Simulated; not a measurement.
# BaHfP2 (model structure): what the settings do to the optical spectrum

Aim: to see which settings the spectrum of BaHfP2 (model structure) depends on, and what each costs. The cell was made here by substitution or stacking, whether or not such a phase is known. It was built so: All N replaced by P and Sr replaced by Ba in the R-3m structure of SrHfN2.

Method: DFT, PBE, plane-wave PAW, default files, scalar-relativistic, independent-particle optical response without local fields.

### Step 1. Starting point

Symmetry: R-3m, No. 166, trigonal system. The conventional cell has a = 3.900 Å, b = 3.900 Å, c = 20.639 Å, α = 90.00°, β = 90.00°, γ = 120.00°. Nearest to Hf lie 6 P at 2.63 Å. Nearest to Ba lie 6 P at 3.06 Å. Nearest to P lie 3 Hf at 2.63 Å and 3 Ba at 3.06 Å. All N replaced by P and Sr replaced by Ba in the R-3m structure of SrHfN2. Farther neighbours are not listed.

### Step 2. Relaxation

Spectra hang on bond lengths, so the cell is first brought to its minimum.

This step: DFT, PBE, plane-wave PAW, default files, scalar-relativistic, relaxation.

input.yaml reads:

```yaml
crystal:
  lattice:
    - [1.94978589, 1.12570941, 6.87973097]
    - [-1.94978589, 1.12570941, 6.87973097]
    - [0.0, -2.25141882, 6.87973097]
  atoms:
    - { symbol: Hf, position: [0.5, 0.5, 0.5] }
    - { symbol: Ba, position: [0.0, 0.0, 0.0] }
    - { symbol: P, position: [0.767368, 0.767368, 0.767368] }
    - { symbol: P, position: [0.232632, 0.232632, 0.232632] }
kpoints:
  mp_grid: { grid: [7, 7, 7] }
scf:
  occupations: { method: fermi_dirac, width: 0.05 }
hamiltonian:
  xc: pbe
  pseudopotentials: { kind: paw }
output:
  forces: true
  stress: true
relax:
  f_tol: 0.02
  max_steps: 50
  cell: {}
```

Launch:

```bash
$ dft run input.yaml --threads 4 --pin off --max-ram 8192MiB --backend cpu --events-out ev --progress --plain --runs-dir out
```

Numbers of over 12 decimals in the logs are rounded to 6 here.

Log:

```text
[...]
cell:  # Å, volume = 98.1702 Å³
    - [1.982611, 1.144661, 7.209645]
    - [-1.982611, 1.144661, 7.209645]
    - [0, -2.289322, 7.209645]
  atoms:
    - { symbol: Hf, position: [0.500000, 0.500000, 0.500000] }
    - { symbol: Ba, position: [0, 0, 0] }
    - { symbol: P, position: [0.768192, 0.768192, 0.768192] }
    - { symbol: P, position: [0.231808, 0.231808, 0.231808] }
[key lines of the parts left out:]
SCF converged after 6 iterations
Free energy (F): -23186.839457 eV
Fermi energy:    10.851679 eV
P = ⅓ Tr σ = 0.0155 GPa (0.155 kbar)
```

Wall time 3.5 s (4 threads of AMD EPYC 9R45, shared host); peak memory 0.58 GiB; 12 s of CPU time.

Relaxation path:

```csv
step,energy less that of the first step (eV),largest force component (eV/Å),pressure (GPa),volume (Å³)
1,0.0000,0.0354,7.27,90.60
2,-0.1761,0.0697,-0.87,99.31
3,-0.1797,0.0196,-0.09,98.25
4,-0.1798,0.0128,0.02,98.17
5,-0.1798,0.0001,0.00,98.17
6*,-0.1811,0.0004,0.02,98.17
```

Relaxation steps marked * repeat the geometry before them on a plane-wave basis chosen anew for their cell, so energy and pressure can jump there.

Forces are held to the 12 operations that the run works with; a distortion that breaks them can't arise in this run.

```csv
"conventional cell, symmetrised",before,after,change
a (Å),3.900,3.965,+1.7 %
b (Å),3.900,3.965,+1.7 %
c (Å),20.639,21.629,+4.8 %
volume (Å³/atom),22.65,24.54,+8.4 %
```

The atoms that moved most (Å, as changes of fractional coordinates times the final cell):

```csv
atom,dx,dy,dz,length
P3,0.000,0.000,0.018,0.018
P4,0.000,0.000,-0.018,0.018
```

The relaxed structure:

```xyz
4
Lattice="1.9826 1.1447 7.2096 -1.9826 1.1447 7.2096 0.0000 -2.2893 7.2096" Properties=species:S:1:pos:R:3 pbc="T T T"
Hf    0.0000    0.0000   10.8145
Ba    0.0000    0.0000    0.0000
P     0.0000    0.0000   16.6152
P     0.0000    0.0000    5.0138
```

The relaxation ends with a largest force component of 3.6e-4 eV/Å and a pressure of 0.02 GPa.

### Step 3. Spectrum

With the density converged, the vertical transitions are summed over the zone.

This step: DFT, PBE, plane-wave PAW, default files, scalar-relativistic, independent-particle optical response without local fields.

input.yaml reads:

```yaml
crystal:
  lattice:
    - [1.9826110277, 1.1446610105, 7.2096446781]
    - [-1.9826110277, 1.1446610105, 7.2096446781]
    - [0.0, -2.289322021, 7.2096446781]
  atoms:
    - { symbol: Hf, position: [0.5, 0.5, 0.5] }
    - { symbol: Ba, position: [0.0, 0.0, 0.0] }
    - { symbol: P, position: [0.7681922992, 0.7681922992, 0.7681922992] }
    - { symbol: P, position: [0.2318077008, 0.2318077008, 0.2318077008] }
kpoints:
  mp_grid: { grid: [9, 9, 9] }
scf:
  occupations: { method: fermi_dirac, width: 0.05 }
hamiltonian:
  xc: pbe
  pseudopotentials: { kind: paw }
output:
  optics:
    e_range: [0, 22]
    de: 0.05
    sigma: 0.1
    drude_damping: 0.1
    nscf_kmesh: { grid: [12, 12, 12] }
    bands: { spectra_wanted_up_to: 22 }
```

Log:

```text
[...]
Crystal: 4 atoms, lattice volume = 98.170 Å³
Basis set: ecut = 420 eV, 1963 PW (Γ), FFT grids on a1−a3, a2−a3, a3
Bands: 28, of which v1, the nominal top of the filled ones, is band 23 counted from 1 (22 counted from 0)
[...]
k-points: 85 of 729
[...]
SCF 1 converged in 12 iterations: F = -23186.840333 eV  dr2 = 1.74e-12
[...]
SCF converged after 12 iterations
Free energy (F): -23186.840333 eV
[...]
Fermi energy:    10.857170 eV
[...]
(head of the table of spectra)
# intraband_term = drude
# n_periodic_directions = 3
# eps1_interband_at_0(xx yy zz xy xz yz) = 54.943008 54.943008 37.450036 0.000000 -0.000000 0.000000
# eps1_interband_at_0_completed(xx yy zz) = 54.968381 54.968381 37.475870
# k_sum = mesh_cells
# eps2_relative_error = 0.0004
# drude_weight_relative_error = 0.0013
# eps1_interband_at_0_relative_error = 0.0037
# f_sum_interband_n_eff(xx yy zz) = 30.186449 30.186449 30.152941
# f_sum_interband_n_eff_momentum_only(xx yy zz) = 28.748998 28.748998 28.794893
# fermi_ev = 10.870748
# fermi_mp_grid = 12 12 12
# fermi_mp_shift = 0 0 0
# occupation_method = fermi_dirac
# smearing_width_ev = 5e-2
# drude_damping_ev = 1e-1
# drude_plasma_energy_squared_ev2(xx yy zz xy xz yz) = 5.357365 5.357365 4.556828 0.000000 0.000000 0.000000
# drude_plasma_energy_ev(xx yy zz) = 2.314598 2.314598 2.134673
# f_sum_intraband_n_eff(xx yy zz) = 0.381431 0.381431 0.324435
# f_sum_n_eff(xx yy zz) = 30.567880 30.567880 30.477376 of n_electrons = 46.000000
```

Wall time 2.4 min (4 threads); peak memory 4.2 GiB; 9.3 min of CPU time.

Read-outs, printed or worked out from the files:

```
main peak of the optical conductivity above 1 eV, first axis : 4.894 eV
Drude plasma energy, first axis                              : 2.315 eV
bands summed                                                 : 77
spectra valid up to                                          : 26.28 eV
program's estimate of the k-sum error in Im epsilon          : 0.04 %
electrons in the f-sum                                       : 30.57
```

The Im ε has structure finer than the step of the table below, so its rows give means over 0.5 eV, whole bins alone (the curve runs from 0.3 to 22 eV). Peaks (eV: height): E ∥ x or y 1.05: 20.4, 4.10: 11.2; E ∥ z 4.15: 12.2, 5.45: 11.6, 6.80: 10.6.

Table of Im ε by photon energy; means over each step:

```csv
photon energy (eV),E ∥ x or y,E ∥ z
1.0,17.1,13.8
1.5,19.3,9.66
2.0,15.0,7.46
2.5,7.55,6.33
3.0,8.47,6.71
3.5,10.5,8.66
4.0,10.8,11.1
4.5,9.88,10.6
5.0,10.0,9.48
5.5,8.30,10.4
6.0,5.97,8.15
6.5,5.55,9.79
7.0,5.22,8.78
7.5,4.21,4.84
8.0,3.93,3.22
8.5,2.72,2.27
9.0,2.19,1.77
9.5,1.62,1.41
10.0,1.44,1.23
10.5,1.24,1.07
11.0,1.05,1.03
11.5,1.43,1.01
12.0,1.39,1.23
12.5,1.71,1.75
13.0,1.67,1.37
13.5,1.46,1.11
14.0,1.45,0.865
14.5,1.40,0.756
15.0,1.78,1.17
15.5,1.57,1.01
16.0,1.19,1.07
16.5,1.25,1.85
17.0,1.23,1.58
17.5,1.16,1.21
18.0,1.01,1.14
18.5,0.785,1.05
19.0,0.602,0.802
19.5,0.483,0.605
20.0,0.496,0.643
20.5,0.506,0.526
21.0,0.541,0.437
21.5,0.497,0.325
```

### Step 4. Sum at the mesh points, 12×12×12

Without k·p interpolation the sum runs over the mesh points alone, as most programs do it; it is cheaper and noisier.

Changes to input.yaml since step 3:

```diff
@@ -24,2 +24,3 @@
     nscf_kmesh: { grid: [12, 12, 12] }
+    kdotp_interpolation: "off"
     bands: { spectra_wanted_up_to: 22 }
```

Log:

```text
[...]
Crystal: 4 atoms, lattice volume = 98.170 Å³
Basis set: ecut = 420 eV, 1963 PW (Γ), FFT grids on a1−a3, a2−a3, a3
Bands: 28, of which v1, the nominal top of the filled ones, is band 23 counted from 1 (22 counted from 0)
[...]
k-points: 85 of 729
[...]
SCF 1 converged in 12 iterations: F = -23186.840333 eV  dr2 = 1.74e-12
[...]
SCF converged after 12 iterations
Free energy (F): -23186.840333 eV
[...]
Fermi energy:    10.857170 eV
[...]
(head of the table of spectra)
# intraband_term = drude
# n_periodic_directions = 3
[...]
# eps1_interband_at_0_completed(xx yy zz) = 46.606717 46.606717 25.617112
# k_sum = mesh_points (output.optics.kdotp_interpolation: off)
# f_sum_interband_n_eff(xx yy zz) = 30.185466 30.185466 30.159196
# f_sum_interband_n_eff_momentum_only(xx yy zz) = 28.748456 28.748456 28.802283
# fermi_ev = 10.880517
# fermi_mp_grid = 12 12 12
# fermi_mp_shift = 0 0 0
# occupation_method = fermi_dirac
# smearing_width_ev = 5e-2
# intraband_participation_number = 117.539231 of 1728 mesh points
# intraband_mesh_spread = 0.838643
# drude_damping_ev = 1e-1
[...]
# drude_plasma_energy_ev(xx yy zz) = 2.069954 2.069954 2.125321
# intraband_mesh_error_estimate(xx yy zz lowest highest) = -0.258849 -0.258849 -0.099539 -0.258849 -0.099539
# f_sum_intraband_n_eff(xx yy zz) = 0.305061 0.305061 0.321598
# f_sum_n_eff(xx yy zz) = 30.491165 30.491165 30.480795 of n_electrons = 46.000000
```

Wall time 21 s (4 threads); peak memory 1.7 GiB.

This step gave:

| Property | Result |
| --- | --- |
| Drude plasma energy, first axis | 2.070 eV |
| spectra valid up to | 26.54 eV |
| electrons in the f-sum | 30.49 |

The sum runs over mesh points 0.15 Å⁻¹ apart with no interpolation, so peaks are partly noise of the mesh, and the Drude plasma energy, a sum over the Fermi surface, isn't converged.

The runs together, line E ∥ x or y. Table of Im ε, E ∥ x or y by photon energy; read off at these points:

```csv
photon energy (eV),base run,"sum at the mesh points, 12×12×12"
0.50,11.5,10.6
1.00,19.6,23.7
1.50,19.8,19.7
2.00,16.1,15.1
2.50,7.18,7.91
3.00,8.44,7.68
3.50,10.6,9.97
4.00,10.9,11.0
4.10,11.2,11.5
4.20,10.8,11.7
4.50,9.79,8.86
5.00,10.1,9.85
5.50,8.86,9.48
6.00,6.02,5.58
6.50,5.67,5.46
7.00,5.2,5.06
7.50,4.07,3.96
8.00,4.18,4.34
8.50,2.62,2.78
9.00,2.20,2.12
9.50,1.59,1.61
10.00,1.41,1.52
10.50,1.26,1.24
11.00,0.954,0.950
11.50,1.46,1.35
12.00,1.41,1.34
12.50,1.77,1.91
13.00,1.64,1.61
13.50,1.41,1.43
14.00,1.48,1.45
14.50,1.36,1.40
15.00,1.82,1.86
15.50,1.52,1.49
16.00,1.13,1.22
16.50,1.34,1.40
17.00,1.23,1.26
17.50,1.14,1.28
18.00,1.01,0.861
18.50,0.767,0.816
19.00,0.581,0.587
19.50,0.468,0.463
20.00,0.519,0.555
20.50,0.519,0.543
21.00,0.525,0.526
21.50,0.525,0.463
22.00,0.386,0.412
```

The Drude plasma energy along the first axis goes from 2.31 to 2.07 eV, in 15 % of the base run's time.

### Step 5. Norm-conserving files

Against step 3, at the same geometry, the potentials and the cutoff change.

Another family of potentials for the same physics.

This step: DFT, PBE, plane waves, norm-conserving files, scalar-relativistic, independent-particle optical response without local fields.

Changes to input.yaml since step 4:

```diff
@@ -16,3 +16,3 @@
   xc: pbe
-  pseudopotentials: { kind: paw }
+  pseudopotentials: { kind: nc }
 output:
@@ -24,3 +24,2 @@
     nscf_kmesh: { grid: [12, 12, 12] }
-    kdotp_interpolation: "off"
     bands: { spectra_wanted_up_to: 22 }
```

The cutoff isn't typed and follows the default for these files.

Log:

```text
[...]
Crystal: 4 atoms, lattice volume = 98.170 Å³
Basis set: ecut = 789.130201 eV, 4929 PW (Γ), FFT grids on a1−a3, a2−a3, a3
Bands: 20, of which v1, the nominal top of the filled ones, is band 16 counted from 1 (15 counted from 0)
[...]
k-points: 85 of 729
[...]
SCF 1 converged in 9 iterations: F = -2678.071488 eV  dr2 = 5.33e-9
[...]
SCF converged after 9 iterations
Free energy (F): -2678.071488 eV
[...]
Fermi energy:    9.674687 eV
[...]
(head of the table of spectra)
# intraband_term = drude
# n_periodic_directions = 3
[...]
# eps1_interband_at_0_completed(xx yy zz) = 54.405002 54.405002 37.114777
# k_sum = mesh_cells
# eps2_relative_error = 0.0005
# drude_weight_relative_error = 0.0013
# eps1_interband_at_0_relative_error = 0.0037
# f_sum_interband_n_eff(xx yy zz) = 29.772734 29.772734 29.738664
# f_sum_interband_n_eff_momentum_only(xx yy zz) = 29.151928 29.151928 29.191288
# fermi_ev = 9.688797
# fermi_mp_grid = 12 12 12
# fermi_mp_shift = 0 0 0
# occupation_method = fermi_dirac
# smearing_width_ev = 5e-2
# drude_damping_ev = 1e-1
[...]
# drude_plasma_energy_ev(xx yy zz) = 2.291229 2.291229 2.116506
# f_sum_intraband_n_eff(xx yy zz) = 0.373768 0.373768 0.318936
# f_sum_n_eff(xx yy zz) = 30.146501 30.146501 30.057600 of n_electrons = 32.000000
```

Wall time 1.8 min (4 threads); peak memory 4.5 GiB.

Read-outs, printed or worked out from the files:

| Quantity | Value |
| --- | --- |
| main peak of the optical conductivity above 1 eV, first axis | 4.895 eV |
| Drude plasma energy, first axis | 2.291 eV |
| bands summed | 67 |
| spectra valid up to | 24.56 eV |
| program's estimate of the k-sum error in Im epsilon | 0.05 % |
| electrons in the f-sum | 30.15 |

The Im ε, E ∥ x or y has structure finer than the step of the table below, so its rows give means over 1 eV, whole bins alone (the curve runs from 0.3 to 22 eV). Peaks (eV: height): base run 1.1: 20.4, 4.1: 11.2; norm-conserving files 1.1: 20.1, 4.1: 11.2.

The runs together, line E ∥ x or y. The Im ε, E ∥ x or y by photon energy; means over each step:

```csv
photon energy (eV),base run,norm-conserving files
1,15.7,15.4
2,14.4,14.5
3,8.59,8.57
4,10.6,10.6
5,9.71,9.72
6,6.28,6.32
7,5.11,5.13
8,3.66,3.69
9,2.17,2.18
10,1.45,1.45
11,1.17,1.18
12,1.46,1.49
13,1.68,1.68
14,1.42,1.39
15,1.64,1.49
16,1.28,1.23
17,1.24,1.21
18,0.979,0.978
19,0.618,0.620
20,0.490,0.474
21,0.534,0.546
```

The conductivity's main peak above 1 eV stays at 4.89 eV and the Drude plasma energy along the first axis goes from 2.31 to 2.29 eV, in 75 % of the base run's time.

### Step 6. All-electron LAPW

The same functional with all electrons and no frozen core.

This step: DFT, PBE, all-electron LAPW, scalar-relativistic, independent-particle optical response without local fields.

Changes to input.yaml since step 5:

```diff
@@ -16,3 +16,3 @@
   xc: pbe
-  pseudopotentials: { kind: nc }
+  pseudopotentials: { kind: all_electron, lapw: {} }
 output:
```

Log:

```text
[...]
Crystal: 4 atoms, lattice volume = 98.170 Å³
Basis set: ecut = 261.626226 eV, 949 PW (Γ), FFT grids on a1−a3, a2−a3, a3, exchange–correlation at level 2
Bands: 54, of which v1, the nominal top of the filled ones, is band 45 counted from 1 (44 counted from 0)
[...]
k-points: 85 of 729
[...]
SCF 1 converged in 17 iterations: F = -650245.061684 eV  dr2 = 1.87e-12
[...]
SCF converged after 17 iterations
Free energy (F): -650245.061684 eV
[...]
Fermi energy:    12.508268 eV
[...]
(head of the table of spectra)
# intraband_term = drude
# n_periodic_directions = 3
[...]
# f_sum_interband_n_eff(xx yy zz) = 42.798528 42.798528 42.854131
# fermi_ev = 12.531649
# fermi_mp_grid = 12 12 12
# fermi_mp_shift = 0 0 0
# occupation_method = fermi_dirac
# smearing_width_ev = 5e-2
# intraband_participation_number = 117.509824 of 1728 mesh points
# intraband_mesh_spread = 0.838465
# drude_damping_ev = 1e-1
[...]
# drude_plasma_energy_ev(xx yy zz) = 2.069814 2.069814 2.124293
[...]
# f_sum_intraband_n_eff(xx yy zz) = 0.305019 0.305019 0.321287
# f_sum_n_eff(xx yy zz) = 43.104185 43.104185 43.175419 of n_electrons = 90.000000
# n_bands = 113
# n_bands_set_by = photon_energy
# valid_up_to_ev = 33.022088
```

It took 64 s on 4 threads; peak memory 1.9 GiB.

This step gave:

```
Drude plasma energy, first axis : 2.070 eV
bands summed                    : 113
spectra valid up to             : 33.02 eV
electrons in the f-sum          : 43.10
```

The sum runs over mesh points 0.15 Å⁻¹ apart with no interpolation, so peaks are partly noise of the mesh, and the Drude plasma energy, a sum over the Fermi surface, isn't converged.

The runs together, line E ∥ x or y. Im ε, E ∥ x or y against photon energy; read off at these points:

```csv
photon energy (eV),base run,all-electron LAPW
0.50,11.5,10.6
1.00,19.6,23.7
1.50,19.8,19.7
2.00,16.1,15.1
2.50,7.18,7.91
3.00,8.44,7.68
3.50,10.6,9.97
4.00,10.9,10.9
4.10,11.2,11.5
4.20,10.8,11.7
4.50,9.79,8.86
5.00,10.1,9.86
5.50,8.86,9.47
6.00,6.02,5.58
6.50,5.67,5.46
7.00,5.2,5.05
7.50,4.07,3.96
8.00,4.18,4.34
8.50,2.62,2.77
9.00,2.20,2.13
9.50,1.59,1.61
10.00,1.41,1.52
10.50,1.26,1.24
11.00,0.954,0.946
11.50,1.46,1.36
12.00,1.41,1.34
12.50,1.77,1.91
13.00,1.64,1.61
13.50,1.41,1.43
14.00,1.48,1.45
14.50,1.36,1.40
15.00,1.82,1.85
15.50,1.52,1.49
16.00,1.13,1.22
16.50,1.34,1.41
17.00,1.23,1.25
17.50,1.14,1.28
18.00,1.01,0.862
18.50,0.767,0.817
19.00,0.581,0.587
19.50,0.468,0.462
20.00,0.519,0.555
20.50,0.519,0.543
21.00,0.525,0.525
21.50,0.525,0.465
22.00,0.386,0.412
```

The Drude plasma energy along the first axis goes from 2.31 to 2.07 eV, in 45 % of the base run's time. Part of this change is the error of a sum at mesh points without interpolation, not the method.

### Step 7. The ladder

Times are for 4 threads of AMD EPYC 9R45, shared host. Results by setting:

```csv
no.,run,"Drude plasma energy, first axis (eV)",time,memory (GiB)
1,spectrum,2.315,2.4 min,4.2
2,"sum at the mesh points, 12×12×12 (k not converged)",2.070,21 s,1.7
3,norm-conserving files,2.291,1.8 min,4.5
4,all-electron LAPW (k not converged),2.070,64 s,1.9
```

### Step 8. Summary of results

| Quantity | Value |
| --- | --- |
| main peak of the optical conductivity above 1 eV, first axis | 4.89 eV |
| Drude plasma energy, first axis | 2.31 eV |

What this shows: The Drude plasma energy along the first axis moves most in “all-electron LAPW” (-11 %, partly through the sum over k), “sum at the mesh points, 12×12×12” (-11 %) and “norm-conserving files” (-1 %). Along x the bare Drude plasma energy is 2.3 eV; Re ε first rises through zero at 0.49 eV, far lower, because interband transitions screen the carriers. Im ε is 12 there, so the loss peak at that energy is weak. Across the runs of step 7 the Drude plasma energy, first axis runs from 2.07 eV (all-electron LAPW (k not converged)) to 2.31 eV (spectrum), while the wall time spans a factor of 6.7. In the base run ε includes the program's bounded estimate of what the bands above those summed add. The carriers' damping of 0.1 eV is typed, not computed; at 0.8 eV the carriers give 9 % of Im ε along the first axis; the rest comes from the sum over bands, which at low energy also holds close bands and the noise of the mesh. Spin-orbit coupling is left out although heavy atoms are present. The Fermi-Dirac width of 0.05 eV acts as an electron temperature of 580 K in the carriers' term.

[Logs are printed without paths, hosts, clocks, repeated set-up lines and the standing remarks that a program may print on its own settings, such as how far it seeks lower states.]

[Hosts, paths, dates, database ids (printed as entryN), source tags and the programs' standing remarks are cut or masked in the printed files.]
